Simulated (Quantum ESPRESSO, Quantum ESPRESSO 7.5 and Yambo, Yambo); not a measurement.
## Beyond one shot: BN (R3m)

Wanted: G0W0 and self-consistent gaps of BN (R3m).

Method: LDA and many-body steps on it, plane waves, in Quantum ESPRESSO 7.5 and Yambo 5.3.0.

## 1. The structure

It takes space group R3m (No. 160, trigonal). The conventional cell has a = 2.502 Å, b = 2.502 Å, c = 10.119 Å, α = 90.00°, β = 90.00°, γ = 120.00°. Nearest to B lie 3 N at 1.44 Å. Nearest to N lie 3 B at 1.44 Å. Farther neighbours and most contacts between anions are not listed.

As a file:

```cif
data_structure
_symmetry_space_group_name_H-M 'R3m:H'
_symmetry_Int_Tables_number 160
_cell_length_a 2.5022
_cell_length_b 2.5022
_cell_length_c 10.1188
_cell_angle_alpha 90.000
_cell_angle_beta 90.000
_cell_angle_gamma 120.000
_cell_volume 54.87
loop_
_atom_site_label
_atom_site_type_symbol
_atom_site_symmetry_multiplicity
_atom_site_Wyckoff_symbol
_atom_site_fract_x
_atom_site_fract_y
_atom_site_fract_z
_atom_site_occupancy
B1 B 3 a 0.00000 0.00000 0.00033 1
N1 N 3 a 0.66667 0.33333 0.00057 1
```

The cell and positions are those that the Materials Project relaxed with its own functionals (PBE, PBE+U or r2SCAN), kept fixed. This is not the form that BN usually takes at ambient conditions.

## 2. Empty states on the mesh, 4×4×4 mesh, 45 bands

This step: Quantum ESPRESSO 7.5; DFT, LDA, plane waves, norm-conserving pseudopotentials.

The sums over transitions need many empty states on a uniform mesh; this step solves for them.

Contents of pw.in:

```
&control
  calculation = 'nscf'
  prefix = 'x'
  outdir = 'o'
  pseudo_dir = 'pseudo'
/
&system
  ibrav = 0
  nat = 2
  ntyp = 2
  ecutwfc = 72.0
  nbnd = 45
  force_symmorphic = .true.
/
&electrons
  conv_thr = 1e-9
  electron_maxstep = 80
  diago_full_acc = .true.
  diago_thr_init = 5e-6
/
ATOMIC_SPECIES
  B 10.81 B.upf
  N 14.007 N.upf
CELL_PARAMETERS angstrom
  1.2511217832 0.7223354983 3.3729344033
  -1.2511217832 0.7223354983 3.3729344033
  -0.0000000000 -1.4446709967 3.3729344033
ATOMIC_POSITIONS crystal
  B 0.9996712000 0.9996712000 0.9996712000
  N 0.3327618000 0.3327618000 0.3327618000
K_POINTS automatic
  4 4 4 0 0 0
```

Launch:

```console
$ OMP_NUM_THREADS=1 mpirun -n 4 pw.x -nk 4 -in pw.in > pw.out
```

The program printed:

```text
Program PWSCF v.7.5 starts

     This program is part of the open-source Quantum ESPRESSO suite
     for quantum simulation of materials; please cite
         "P. Giannozzi et al., J. Phys.:Condens. Matter 21 395502 (2009);
         "P. Giannozzi et al., J. Phys.:Condens. Matter 29 465901 (2017);
         "P. Giannozzi et al., J. Chem. Phys. 152 154105 (2020);
     in publications or presentations arising from this work. More details at

     Atomic positions and unit cell read from directory:
     o/x.save/

     Message from routine setup:
[...]
k = 0.0000 0.8466-0.1813 (  1278 PWs)   bands (ev):

[...]
60.4283  61.7509  63.0058  64.5756  64.5760  65.4323  68.4749  69.3080
    73.2496  73.8659  74.0089  81.2987  82.0354  85.5077  87.1681  90.2624
    92.8354  93.1100  93.6690  94.1316  96.5690

          k =-0.3666-0.2117 0.1813 (  1281 PWs)   bands (ev):

     [... further k-points ...]

     highest occupied, lowest unoccupied level (ev):     3.7217    8.4011

     XML data file, pseudopotentials, collected wavefunctions

=------------------------------------------------------------------------------=
   JOB DONE.
=------------------------------------------------------------------------------=
```

Wall time 2.3 s (4 MPI ranks of Arm Neoverse V2, shared host); peak memory 0.2 GiB.

This step gave:

```
gap                                                           : 4.679 eV
k of the valence top                                          : 0, 0.25, -0.25
k of the conduction bottom                                    : 0, -0.5, -0.5
least direct gap                                              : 5.326 eV
k points computed                                             : 13
lowest point of the top converged band, above the valence top : 86.0776 eV
```

On this mesh the gap is 4.679 eV.

The density comes from a self-consistent run that is not shown.

## 3. Conversion and set-up

This step: Yambo 5.3.0; conversion and set-up on LDA, plane waves, norm-conserving pseudopotentials.

The states are converted to the many-body program's format and the q mesh is built.

Launch:

```console
$ (cd o/x.save; p2y > p2y.log; mv SAVE ../..); yambo > setup.log
```

The program printed:

```text
 Yambo, version 5.3.0

 [02] CORE Variables Setup
 =========================

  [02.01] Unit cells
  ==================

  Cell kind             :  Unknown
  Atoms in the cell     :  B  N
  number of B  atoms    :  1
  number of N  atoms    :  1

  List of atomic masses
  Mass of B     :  10.81000
  Mass of N     :  14.00700

  List of atomic coordinates    : [cc]
  B1       : -0.16754E-15 -0.18891E-09   19.115      order 1
  N1       : -0.64122E-17 -0.62883E-10   6.3630      order 2

  Alat factors          :  6.373922  6.373922  6.373922 [a.u.]
[...]
Q [ 1]         [rlu]:  0.000000  0.000000  0.000000
 Q [ 2]         [rlu]:  0.64057E-17  0.64057E-17  0.25000
 Q [ 3]         [rlu]: -0.12811E-16 -0.12811E-16 -0.50000
[...]
Q [ 8]         [rlu]:  0.250000  0.250000  0.250000
 Q [ 9]         [rlu]:  0.250000  0.250000  0.500000
 Q [10]         [rlu]:  0.250000  0.250000 -0.250000
 Q [11]         [rlu]:  0.250000  0.500000  0.500000
 Q [12]         [rlu]:  0.250000  0.500000  0.750000
 Q [13]         [rlu]: -0.500000 -0.500000 -0.500000

  [03.01] X indexes
  =================

   [03.01.01] Sigma indexes
   ========================

 [06] Game Over & Game summary
```

## 4. G0W0

Now the one-shot GW correction: screening in the RPA, then the self-energy of the levels asked for.

This step: G0W0 on LDA, plane waves, norm-conserving pseudopotentials.

Contents of gw1.in:

```
HF_and_locXC
gw0
dyson
ppa
em1d
rim_cut
RandQpts= 1000000
RandGvec= 1 RL
EXXRLvcs= 72 Ry
VXCRLvcs= 288 Ry
Chimod= "HARTREE"
% BndsRnXp
 1 | 45 |
%
NGsBlkXp= 9.5 Ry
% LongDrXp
 1 | 1 | 1 |
%
% GbndRnge
 1 | 45 |
%
DysSolver= "n"
ExtendOut
PPAPntXp= 27.21138 eV
% QPkrange
 1 | 13 | 2 | 8 |
%
```

Launch:

```console
$ OMP_NUM_THREADS=1 mpirun -n 4 yambo -F gw1.in -J gw1 -C gw1 > gw1.log
```

The program printed:

```text
 Yambo, version 5.3.0

 [02] CORE Variables Setup
 =========================

  [... cell, symmetries and grids as in the set-up ...]

  [02.05] Energies & Occupations
  ==============================

  [X] === General ===
  [X] Electronic Temperature                        :  0.000000  0.000000 [eV K]
  [X] Bosonic    Temperature                        :  0.000000  0.000000 [eV K]
  [X] Finite Temperature mode                       : no
  [X] El. density                                   :  0.43741E+24 [cm-3]
  [X] Fermi Level                                   :  3.721718 [eV]

  [X] === Gaps and Widths ===
  [X] Conduction Band Min                           :  4.679371 [eV]
  [X] Valence Band Max                              :  0.000000 [eV]
  [X] Filled Bands                                  :   4
  [X] Empty Bands                                   :    5   45
  [X] Direct Gap                                    :  5.325791 [eV]
  [X] Direct Gap localized at k                     :   7
  [X] Indirect Gap                                  :  4.679371 [eV]
  [X] Indirect Gap between kpts                     :   6   7
  [X] Last valence band width                       :  2.413248 [eV]
  [X] 1st conduction band width                     :  5.676041 [eV]

 [03] Transferred momenta grid and indexing
 ==========================================

 IBZ Q-points                                      :  13
 BZ  Q-points                                      :   64

 K/Q-points units:
 rlu = crystal or reduced units; cc = cartesian coordinates; iku = interal k-units

 Q [ 1]         [rlu]:  0.000000  0.000000  0.000000
 Q [ 2]         [rlu]:  0.64057E-17  0.64057E-17  0.25000
 Q [ 3]         [rlu]: -0.12811E-16 -0.12811E-16 -0.50000
 Q [ 4]         [rlu]:  0.84702E-16  0.25000      0.25000
 Q [ 5]         [rlu]: -0.66385E-17  0.25000      0.50000
 Q [ 6]         [rlu]:  0.59239E-16  0.25000     -0.25000
 Q [ 7]         [rlu]: -0.16860E-15 -0.50000     -0.50000
 Q [ 8]         [rlu]:  0.250000  0.250000  0.250000
 Q [ 9]         [rlu]:  0.250000  0.250000  0.500000
 Q [10]         [rlu]:  0.250000  0.250000 -0.250000
 Q [11]         [rlu]:  0.250000  0.500000  0.500000
 Q [12]         [rlu]:  0.250000  0.500000  0.750000
 Q [13]         [rlu]: -0.500000 -0.500000 -0.500000

 [04] Coloumb potential Random Integration (RIM)
 ===============================================

  [04.01] RIM initialization
  ==========================

  * Diagonal components only detected *

  8 x (sBL volume)        :  0.251221 [a.u.]
  sBZ random points       :  1000000
  Points outside the sBZ  :   7997110
  RL volume               :  2.009765 [a.u.]
  Integrated volume       :  2.010491 [a.u.]

  [04.02] RIM integrals
  =====================

  Gamma point sphere radius             :  0.114455 [a.u.]
  Points outside the sphere             :   799563
  [Int_sBZ(q=0) 1/q^2]*(Vol_sBZ)^(-1/3) =:  7.599137
                                 should be <:  7.795600

  Summary of Coulomb integrals for non-metallic bands |Q|[au] RIM/Bare

  Q [1] 0.100000E-4 0.974798 * Q [8] 0.246441 0.884042
  Q [2] 0.392282 1.105526 * Q [4] 0.417288 1.083101
  Q [13] 0.492882 0.971772 * Q [9] 0.505081 1.026828
  Q [11] 0.561997 1.014400 * Q [6] 0.664387 1.038243
  Q [5] 0.708621 1.027952 * Q [10] 0.771554 1.027383
  Q [3] 0.784564 1.025088 * Q [12] 0.827251 1.012480
  Q [7] 0.834576 1.018479

 [05] Dipoles
 ============

  [05.01] Setup: observables and procedures
  =========================================

 [06] Dynamic Dielectric Matrix (PPA)
 ====================================

 [WR./gw1//ndb.pp]---------------------------------------------------------------
  Brillouin Zone Q/K grids (IBZ/BZ)                :   13   64   13   64
  RL vectors                                       :  1837 [WF]
  Coulomb cutoff potential                         : none
  Electronic Temperature                           :  0.000000 [K]
  Bosonic    Temperature                           :  0.000000 [K]
[...]
Global Gauge                                     : length
  X matrix size                                    :   85
  X band range                                     :    1   45
  X e/h energy range                               : -1.000000 -1.000000 [eV]
  X Time ordering                                  : R
  X Hxc Kernel                                     : HARTREE
  X Drude frequency                                :  0.000000  0.000000
  X poles                                          :  100.0000 [o/o]
  RL vectors in the sum                            :  1837
  [r,Vnl] included                                 : yes
  Field direction                                  :  0.577350E-5  0.577350E-5  0.577350E-5
  BZ energy Double Grid                            : no
  BZ energy DbGd points                            : 0
  BZ Q point size factor                           : -1.000000
  X Optical Averaged directions                    : none

 [07] Local Exchange-Correlation + Non-Local Fock
 ================================================

 [VXC] Plane waves :  10205
 [EXS] Plane waves :  1271

 QP @ state[ 1 ] K range:   1  13
 QP @ state[ 1 ] b range:   2   8

 [xc] Functional : Slater exchange(X)+Perdew & Wang(C)
 [xc] LIBXC used to calculate xc functional
  PP Number of Atomic Species                      :  2
  NLCC RL compoments                               :  10205
  PP Number of Atomic Species                      :  2
  NLCC RL compoments                               :  10205

 [xc] E_xc :  -3.644301 [Ha]
      E_xc :  -7.288601 [Ry]

  Local XC kind (lXC) : Slater exchange(X)+Perdew & Wang(C)
  Non-Local XC kind (nlXC) : Hartree-Fock

  Corrections @ K [1] :  [eV]
 <2|nlXC|2> = -19.32056 -0.25987E-17 <2|lXC|2> = -14.43737 -0.37763E-15
 <3|nlXC|3> = -22.74420 -0.13799E-16 <3|lXC|3> = -18.22217 -0.75527E-15
 <4|nlXC|4> = -22.74420  0.45495E-17 <4|lXC|4> = -18.22217 -0.37763E-15
 <5|nlXC|5> = -4.351644 -0.17387E-18 <5|lXC|5> = -9.001118 -0.18882E-15
 <6|nlXC|6> = -7.386587 -0.16722E-17 <6|lXC|6> = -14.38442 -0.94408E-16
 <7|nlXC|7> = -7.386587  0.42135E-17 <7|lXC|7> = -14.38442  0.18882E-15
[...]
Corrections @ K [2] :  [eV]
[...]
Corrections @ K [3] :  [eV]
[...]
Corrections @ K [4] :  [eV]
[...]
Corrections @ K [5] :  [eV]
[...]
[... 7 further k-points ...]
  Corrections @ K [13] :  [eV]
[...]
<6|nlXC|6> = -7.357503 -0.28356E-18 <6|lXC|6> = -14.32314  0.94408E-16
 <7|nlXC|7> = -7.357503 -0.10962E-17 <7|lXC|7> = -14.32314 -0.47204E-16
 <8|nlXC|8> = -7.281339  0.12002E-17 <8|lXC|8> = -14.39997  0.18882E-15

  [07.01] Hartree-Fock occupations report
  =======================================

  [Hartree-Fock] === General ===
  [Hartree-Fock] Electronic Temperature             :  0.000000  0.000000 [eV K]
  [Hartree-Fock] Bosonic    Temperature             :  0.000000  0.000000 [eV K]
  [Hartree-Fock] Finite Temperature mode            : no
  [Hartree-Fock] El. density                        :  0.43741E+24 [cm-3]
  [Hartree-Fock] Fermi Level                        :  3.721718 [eV]

  [Hartree-Fock] === Gaps and Widths ===
  [Hartree-Fock] Conduction Band Min                :  9.718977 [eV]
  [Hartree-Fock] Valence Band Max                   : -3.352502 [eV]
  [Hartree-Fock] Filled Bands                       :   4
  [Hartree-Fock] Empty Bands                        :    5   45
  [Hartree-Fock] Direct Gap                         :  14.03459 [eV]
  [Hartree-Fock] Direct Gap localized at k          :   7
  [Hartree-Fock] Indirect Gap                       :  13.07148 [eV]
  [Hartree-Fock] Indirect Gap between kpts          :   6   7
  [Hartree-Fock] Last valence band width            :  4.033392 [eV]
  [Hartree-Fock] 1st conduction band width          :  7.274582 [eV]

 [08] Dyson equation: Newton solver
 ==================================

  [08.01] G0W0 (W PPA)
  ====================

  [  GW  ] Bands range     :    1   45
  [GW/PPA] G damping       :  0.100000 [eV]

  QP @ state[ 1 ] K range:   1  13
  QP @ state[ 1 ] b range:   2   8

   Sc/G bands                                       :    1   45
   Sc/G damping                                     :  0.100000 ev
   Sc bands terminator                              : no
   Sx RL components                                 :  1271

   QP @ state[ 1 ] K range                          :   1  13
   QP @ state[ 1 ] b range                          :   2   8
   GF energies kind                                 : Slater exchange(X)+Perdew & Wang(C)
   GF WF`s kind                                     : Slater exchange(X)+Perdew & Wang(C)
   Xs energies kind                                 : Slater exchange(X)+Perdew & Wang(C)
   Xs WF`s kind                                     : Slater exchange(X)+Perdew & Wang(C)

 [11] Game Over & Game summary
```

This step gave:

```
G0W0 gap on the mesh                         : 6.402 eV
starting gap on the mesh                     : 4.679 eV
k of the valence top                         : 0, 0.25, -0.25
k of the conduction bottom                   : 0, -0.5, -0.5
least direct G0W0 gap on the computed points : 7.187 eV
Z at the valence top                         : 0.8062
Z at the conduction bottom                   : 0.8392
```

The gap on the mesh goes from 4.68 eV to 6.40 eV, a correction of +1.72 eV.

## 5. evGW0, cycle 1

This step: evGW0 on LDA, plane waves, norm-conserving pseudopotentials.

gw2.in, as its differences from gw1.in of step 4:

```diff
@@ -27 +27,2 @@
 %
+GfnQPdb= "E < ./gw1/ndb.QP"
```

Launch:

```console
$ OMP_NUM_THREADS=1 mpirun -n 4 yambo -F gw2.in -J gw2,gw1_W -C gw2 > gw2.log
```

The program printed:

```text
 Yambo, version 5.3.0

 [02] CORE Variables Setup
 =========================

  [... cell, symmetries and grids as in the set-up ...]

  [02.05] Energies & Occupations
  ==============================

  [X] === General ===
  [X] Electronic Temperature                        :  0.000000  0.000000 [eV K]
  [X] Bosonic    Temperature                        :  0.000000  0.000000 [eV K]
  [X] Finite Temperature mode                       : no
  [X] El. density                                   :  0.43741E+24 [cm-3]
  [X] Fermi Level                                   :  3.721718 [eV]

  [X] === Gaps and Widths ===
  [X] Conduction Band Min                           :  4.679371 [eV]
  [X] Valence Band Max                              :  0.000000 [eV]
  [X] Filled Bands                                  :   4
  [X] Empty Bands                                   :    5   45
  [X] Direct Gap                                    :  5.325791 [eV]
  [X] Direct Gap localized at k                     :   7
  [X] Indirect Gap                                  :  4.679371 [eV]
  [X] Indirect Gap between kpts                     :   6   7
  [X] Last valence band width                       :  2.413248 [eV]
  [X] 1st conduction band width                     :  5.676041 [eV]

 [03] Transferred momenta grid and indexing
 ==========================================

 IBZ Q-points                                      :  13
 BZ  Q-points                                      :   64

 K/Q-points units:
 rlu = crystal or reduced units; cc = cartesian coordinates; iku = interal k-units

 Q [ 1]         [rlu]:  0.000000  0.000000  0.000000
 Q [ 2]         [rlu]:  0.64057E-17  0.64057E-17  0.25000
 Q [ 3]         [rlu]: -0.12811E-16 -0.12811E-16 -0.50000
[...]
[G+QP] Filled Bands                               :   4
  [G+QP] Empty Bands                                :    5   45
  [G+QP] Direct Gap                                 :  7.186923 [eV]
  [G+QP] Direct Gap localized at k                  :   7
  [G+QP] Indirect Gap                               :  6.401617 [eV]
  [G+QP] Indirect Gap between kpts                  :   6   7
  [G+QP] Last valence band width                    :  2.796649 [eV]
  [G+QP] 1st conduction band width                  :  6.197983 [eV]

  [coarse-grid] Minimum Bare Gap        [ev]:  4.679371
  [coarse-grid] Minimum Gap Correction  [ev]:  1.722245

  Eqp @ K [ 1]
  -18.82675  -4.06853  -1.01243  -1.01253   6.92107  14.87173  14.87176  15.88843
  Eqp @ K [ 2]
  -17.51321  -5.13582  -2.74887  -2.63586   9.12419  12.35090  14.26103  19.49257
  Eqp @ K [ 3]
  -15.27502  -9.29733  -4.01877  -0.09344   7.55634  12.54290  15.18635  17.11508
[...]
Eqp @ K [ 8]
  -18.67880  -5.31605  -1.02258  -1.02267   9.50394  14.82969  14.82965  15.62746
  Eqp @ K [ 9]
  -17.33830  -5.16490  -4.05834  -2.75919  11.10139  13.42694  15.26378  19.43730

 [07] Dipoles
 ============

  [07.01] Setup: observables and procedures
  =========================================

 [08] Dynamic Dielectric Matrix (PPA)
 ====================================

   Sc/G bands                                       :    1   45
   Sc/G damping                                     :  0.100000 ev
   Sc bands terminator                              : no
   Sx RL components                                 :  1271

   QP @ state[ 1 ] K range                          :   1  13
   QP @ state[ 1 ] b range                          :   2   8
   GF energies kind                                 : Slater exchange(X)+Perdew & Wang(C)+ E < ./gw1/ndb.QP + @E Fit
   GF WF`s kind                                     : Slater exchange(X)+Perdew & Wang(C)
   Xs energies kind                                 : Slater exchange(X)+Perdew & Wang(C)
   Xs WF`s kind                                     : Slater exchange(X)+Perdew & Wang(C)

 [13] Game Over & Game summary
```

Numbers from this step:

| Quantity | Value |
| --- | --- |
| quasiparticle gap on the mesh | 6.598 eV |
| gap of the density functional on the mesh | 4.679 eV |
| k of the valence top | 0, 0.25, -0.25 |
| k of the conduction bottom | 0, -0.5, -0.5 |
| least direct quasiparticle gap on the computed points | 7.400 eV |
| Z at the valence top | 0.8111 |
| Z at the conduction bottom | 0.8540 |

Against G0W0 in Yambo (4×4×4 mesh, 45 bands, screening to 129.3 eV, Godby-Needs plasmon pole), the gap moves by +0.197 eV.

The program's own table gives 6.850 eV, which is too large where the input levels are shifted: this version takes Σc at the unshifted level E₀, yet steps from the shifted one. The value above is the Newton step from E₀, E₀ + Z(Σc + Σx − Vxc), rebuilt from the printed columns.

(Part 1 of 2 ends here.)

[Paths, hosts, dates, memory and timing lines, banners, echoed tables and standing remarks are left out of the program output.]

[Logs are printed without paths, hosts, clocks, repeated set-up lines and the standing remarks that a program may print on its own settings, such as how far it seeks lower states.]

[Runs of the session that timed out or met a known fault of the program may be left out.]

[Hosts, paths, dates, database ids (printed as entryN), source tags and the programs' standing remarks are cut or masked in the printed files.]
